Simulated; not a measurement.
# Charge state +1 of Ag_Si in SiO2 (P3_121), part 2 of 2

How does the lattice of SiO2 (P3_121) respond to Ag_Si at charge +1, and which states lie at the filling edge? The model is a cell of 72 host atoms with 1 Si taken out and 1 Ag put in.

Plane-wave PAW DFT, r2SCAN; relaxation and single points of a defect supercell at fixed charge in a uniform background.

So far: The structure; Relaxation, r2SCAN.

## (3) Single point

Level of this step: plane-wave PAW DFT, r2SCAN; single point of a charged defect supercell on the structure relaxed with r2SCAN; PAW set soft_1.

Defect states can disperse in a cell of this size, so the energy is taken again at a 2×2×2 shifted mesh, on the relaxed structure. This run also reports how far each state near the gap is spread, and the spin density at the nuclei.

The sampling is now a 2×2×2 shifted mesh.

File qp1_M2.point/input.yaml:

```yaml
crystal:
  checkpoint: "../qp1_M2.relax.run"
  host: checkpoint
total_charge: 1
basis:
  ecutwfc: 500
  xc_grid: 2
hamiltonian:
  xc: r2scan
  pseudopotentials: { kind: paw, paw: { folder: soft_1 } }
kpoints:
  mp_grid: { grid: [2, 2, 2], shift: [0.5, 0.5, 0.5] }
magnetization:
  spin_polarized: true
  initial_magnetization: 2
  spin_locking: { lock_magnetization: hard }
scf:
  occupations: { method: fermi_dirac, width: 0.01 }
  max_iter: 100
output:
  forces: true
  eigenvalues: true
  charged_corrections:
    epsilon: [2.49, 2.49, 2.52]
    static_epsilon: [4.64, 4.64, 4.86]
    defect_position: [0.265514, 0.265514, 0.5]
  eigenstates: { localisation: true }
  populations: true
  efg: {}
checkpoint:
  read: "../qp1_M2.relax.run"
  write: "../qp1_M2.point.run"
  compress: false
  write_wavefunctions: false
  write_every: 100000
```

Run with:

```sh
$ dft run input.yaml --threads 4 --pin off --max-ram 15073MiB --backend cpu --events-out ev --progress --plain --runs-dir out
```

Numbers of over 12 decimals in the logs are rounded to 6 here.

Log:

```text
[...]
crystal.checkpoint: the structure is that of <dir>, a `relax` run, at its step 14: its result, under r2scan at a charge of 1 e; 72 atoms read, 0 with a starting moment; crystal.structure_sha256 for this input is
Ag: output.efg is read without spin–orbit coupling, which moves field gradients at and beside such atoms by some per cent and up to a factor of two; PAW files take it under magnetization.noncollinear and magnetization.spin_orbit
[...]
Crystal: 72 atoms, lattice volume = 908.797 Å³
Basis set: ecut = 500 eV, 23025 PW (Γ), exchange–correlation on 144×144×160 points (8 copies of the dense FFT grid, shifted against one another)
Bands: 272, of which v1, the nominal top of the filled ones, is band 199 counted from 1 (198 counted from 0)
Symmetry: 1 space group operations
[...]
k-points: 4 of 8 (time reversal used)
[...]
Stability of the state it starts from, as read at its close in the collinear treatment: not read, because the mixer in use, unlike msr1, does not test its closes by its own steps (another_mixer); its run was given moments
Starting moments: Σ|m| = 2 μB on 72 of 72 sites; this step starts from the density that it was given
[...]
SCF iter   9: F=-49676.859481 eV  HF=-49676.859481 eV  |F-HF|=1.81e-8  |Δ(HF+E_count)|=   1.34e-7  Δρ=1.33e-6 (↑1.22e-6 ↓1.33e-6)  dr2=3.83e-8  dr2_τ=7.15e-10  dr2_m=1.18e-9  M=2.000 μB ∫|m|=2.294 μB  ethr=2.51e-11  ⟨swp⟩=8.2  Hψ=8465  notcnv=0
SCF 1 converged in 9 iterations: F = -49676.859481 eV  dr2 = 3.83e-8
[...]
this state was not tested for a lower state beside it, because the mixer in use, unlike msr1, does not test its closes by its own steps (another_mixer; see scf.mixing.algorithm and scf.lower_state_search)
SCF converged after 9 iterations
Magnetization: 2.0000 μB (200.0000 up, 198.0000 down)
Absolute magnetization: 2.3018 μB (∫|ρ↑−ρ↓|, with the PAW one-centre terms)
[...]
Per-site moments (μB) at R_I (Å): [(-0.000133764, 0.666719), (-0.00158548, 0.664670), (-0.000259125, 0.663250), [... 69 left out ...]
Free energy (F): -49676.859481 eV
[...]
Internal energy: -49676.859479 eV  (E = F + TS)
E sigma→0 (E₀):  -49676.859480 eV
Entropy (-TS):   -0.000002 eV (-0.000 meV/atom)
Fermi energy:    2.414848 (↑ 2.692242, ↓ 2.414848) eV
[...]
--- Forces (eV/Å), atoms counted from 1 ---
  atom   1  Si    -0.00616846     0.00166626    -0.00772613
  atom   2  Si    -0.00291830     0.00767323     0.01016085
  [... 1 atom left out ...]
  atom   4  O      0.00778664    -0.00527276     0.00252800
  [... 4 atoms left out ...]
  atom   9  O      0.01014354    -0.00690490    -0.01058687
  atom  10  Ag    -0.00395452    -0.00893480    -0.00590560
  [... 1 atom left out ...]
  atom  12  Si     0.00457233     0.01519926    -0.00642594
  [... 1 atom left out ...]
  atom  14  O      0.00307474     0.02726020     0.01629938
  [... 1 atom left out ...]
  atom  16  O     -0.00269119    -0.00618906    -0.01410149
  [... 15 atoms left out ...]
  atom  32  O     -0.00004991    -0.01206684    -0.00267747
  [... 5 atoms left out ...]
  atom  38  Si    -0.00197016     0.02520738     0.02804934
  [... 6 atoms left out ...]
  atom  45  O     -0.00108329     0.00110614     0.00009073
  [... 27 atoms left out ...]
  max |Σ_I F_I| component: 2.53e-3 eV/Å
--- PAW observables at the nuclei: V_zz in 10²¹ V/m², potentials from the cell's mean, atoms counted from 1 ---
  [... 2 lines on atoms farther from the defect left out ...]
  atom   2  Si V_zz =    -1.230661   η = 0.6363   by run symmetry: allowed
            electrostatic potential = -1354.297356 V   contact ρ = 12845.732309 e/Å³   contact ρ_s (e/Å³): all electrons -0.170056, valence -0.164532
  [... 2 lines on atoms farther from the defect left out ...]
  atom   4  O  V_zz =   +15.198934   η = 0.4750   by run symmetry: allowed
[...]
atom   9  O  V_zz =    +8.852414   η = 0.7647   by run symmetry: allowed
[...]
atom  10  Ag V_zz =    -3.060054   η = 0.0914   by run symmetry: allowed
[...]
atom  12  Si V_zz =    -1.256085   η = 0.7061   by run symmetry: allowed
[...]
atom  14  O  V_zz =    +8.771740   η = 0.8026   by run symmetry: allowed
[...]
atom  16  O  V_zz =   +15.149146   η = 0.4772   by run symmetry: allowed
[...]
atom  32  O  V_zz =    +9.003907   η = 0.2476   by run symmetry: allowed
[...]
atom  38  Si V_zz =    +2.476828   η = 0.5894   by run symmetry: allowed
[...]
atom  45  O  V_zz =    +9.001990   η = 0.2560   by run symmetry: allowed
[...]
F Makov-Payne    = n/a  (the rows are of the electrons' constant alone; dft place-levels tells what screens the charge)
[...]
--- Band table (eV; the first three rows and the last of 8) ---
[...]
[... further k-points left out ...]
--- Löwdin populations: 72 sites ---
  site symbol       q [e]    m [muB]
     0     Si      2.1932    -0.0013
     1     Si      2.2158    -0.0149
  [... 1 atom left out ...]
     3      O      6.6543     0.3945
  [... 4 atoms left out ...]
     8      O      6.6399     0.2916
     9     Ag     17.4274     0.2485
  [... 1 atom left out ...]
    11     Si      2.2160    -0.0152
  [... 1 atom left out ...]
    13      O      6.6384     0.2966
  [... 1 atom left out ...]
    15      O      6.6522     0.4018
  [... 15 atoms left out ...]
    31      O      6.7661     0.0302
  [... 5 atoms left out ...]
    37     Si      2.2112    -0.0119
  [... 6 atoms left out ...]
    44      O      6.7653     0.0321
  [... 27 atoms left out ...]
  spilling = 0.012920 (of n_electrons = 398.000000)
```

Run time: 4.5 min. Hardware: 4 threads of Intel Xeon Platinum 8259CL at 2.50GHz (Skylake/Cascade Lake), shared host; peak memory 6.4 GiB.

Under r2SCAN at a 2×2×2 shifted mesh the largest force component on this structure is 0.04 eV/Å.

From eigenstates.tsv, first k-point; energies on the run's zero. The participation number counts the atoms that a state is spread over, of 72; bands count from 0.

```csv
spin,band,energy (eV),occupation,participation,largest share on,share
down,192,2.095,1.00,27.0,O61,0.09
down,193,2.119,1.00,39.3,O41,0.05
down,194,2.148,1.00,33.3,O5,0.06
down,195,2.163,1.00,34.7,O36,0.07
down,196,2.202,1.00,37.1,O70,0.06
down,197,2.296,1.00,16.3,O4,0.16
down,198,2.534,0.00,6.3,O14,0.26
down,199,3.089,0.00,4.4,O16,0.30
down,200,3.591,0.00,5.3,Ag10,0.34
down,201,9.457,0.00,32.3,Ag10,0.12
down,202,10.098,0.00,36.2,Ag10,0.10
up,194,2.051,1.00,37.4,O72,0.05
up,195,2.088,1.00,30.9,O61,0.07
up,196,2.115,1.00,34.0,O69,0.06
up,197,2.152,1.00,33.9,O5,0.06
up,198,2.175,1.00,33.8,O58,0.06
up,199,2.205,1.00,31.1,O63,0.06
up,200,3.175,0.00,5.1,Ag10,0.36
up,201,9.367,0.00,23.6,Ag10,0.15
up,202,10.024,0.00,38.4,Ag10,0.10
up,203,10.355,0.00,56.0,O40,0.03
up,204,10.477,0.00,53.5,O18,0.04
```

Under r2SCAN at the first k-point of a 2×2×2 shifted mesh, the highest filled state is spin down, spread over 16 of 72 atoms, and the lowest empty one, 0.24 eV above it, is spin down, spread over 6 of 72 atoms.

Löwdin populations of the atoms near the centre, and their excess over far atoms of the same element, which can also hold differences between inequivalent host sites (the log counts sites from 0):

```csv
atom,distance from the centre (Å),electrons,excess
Ag10,0.41,17.427,-
O4,1.82,6.654,-0.130
O16,1.82,6.652,-0.132
O9,2.01,6.640,-0.144
O14,2.02,6.638,-0.146
Si12,3.06,2.216,0.023
Si2,3.06,2.216,0.023
O32,3.29,6.766,-0.018
```

The largest moments in the atoms' spheres: O16 0.30, O4 0.29, Ag10 0.27, O14 0.23, O9 0.22, O17 0.04 μB.

Contact couplings A = (2/3) μ0 ge μB gN μN ρs / (2S h), for each element's most abundant magnetic isotope:

```csv
atom,isotope,distance from the centre (Å),contact spin density (e/Å³),A (MHz)
Ag10,107Ag,0.41,-4.91,66.1
O14,17O,2.02,0.346,-15.5
O9,17O,2.01,0.340,-15.3
O16,17O,1.82,0.300,-13.5
O4,17O,1.82,0.295,-13.3
Si12,29Si,3.06,-0.174,11.5
Si2,29Si,3.06,-0.170,11.2
Si30,29Si,3.34,-0.0905,6.0
Si38,29Si,3.33,-0.0883,5.8
O45,17O,3.30,0.0939,-4.2
```

From the caveats of place-levels on the r2SCAN run of this state at a 2×2×2 shifted mesh, each cut to its opening words:

- charge +1 (2 μB): its displacements don't fall off away from the defect: farther atoms stand 0.087 Å off the host's places
- charge +1 (2 μB): flagged: stability check not made

## (4) Summary of results

```yaml
charge: +1
total_moment: 2.00 μB, locked in the input
energy_gained_in_the_first_finished_relaxation_of_this_state_as_set_up: 10.17 eV, from the randomly displaced start
largest_displacement_from_the_ideal_sites: 0.72 Å
neighbours_of_ag10: O 1.90, O 1.90, O 2.02, O 2.02, Si 3.24, Si 3.24, Si 3.28, Si 3.28 Å
correction_by_place_levels_image_charge_and_alignment_r2scan: 0.55 eV
move_of_ag10_off_its_site: 0.42 Å
highest_filled_state_at_the_first_k_point: spin down, spread over 16 of 72 atoms
lowest_empty_state_at_the_first_k_point: 0.24 eV above it, spin down, spread over 6 of 72 atoms
largest_moment_in_an_atom_s_sphere: 0.30 μB on O16; 1 other comes within a tenth of that
largest_contact_hyperfine_coupling: 66 MHz (107Ag, Ag10)
```

In words: At charge +1 the cell relaxes by 10.17 eV from its start (a figure that depends in part on that start) in its first finished relaxation; after the last one (r2SCAN) atoms stand up to 0.72 Å from the ideal sites; at the first k-point the highest filled state is spread over 16 of 72 atoms and the lowest empty one lies 0.24 eV above it. place-levels (r2SCAN) holds charge +1 at 2 μB (lowest) and 0 μB (0.36 eV over the lowest), and puts (+1/0) at 0.04 eV above the valence top, with a gap of 6.60 eV. The energy fell by 10.173 eV from the randomly displaced start; against the sites as typed, O14 ends farthest off, by 0.72 Å, once the mean shift is taken out. Against a neutral run at the same places, place-levels reads the difference in charge as narrow (1.86 Å where it is widest against the cell, wide from 1.88 Å); the carrier so read can be that of either run. Keep in mind: r2SCAN makes the gap too small and tends to spread out bound carriers; spin–orbit coupling, which can matter with heavy atoms, is left out.

[Logs are printed without paths, hosts, clocks, repeated set-up lines and the standing remarks that a program may print on its own settings, such as how far it seeks lower states.]

[Hosts, paths, dates, database ids (printed as entryN), source tags and the programs' standing remarks are cut or masked in the printed files.]

[A defect's name tells the site on which it was built; relaxed atoms can leave that site.]

[For some hosts the program warned that the k-mesh of the response run may be too coarse for force constants and the static dielectric constant; such warnings are not shown here.]
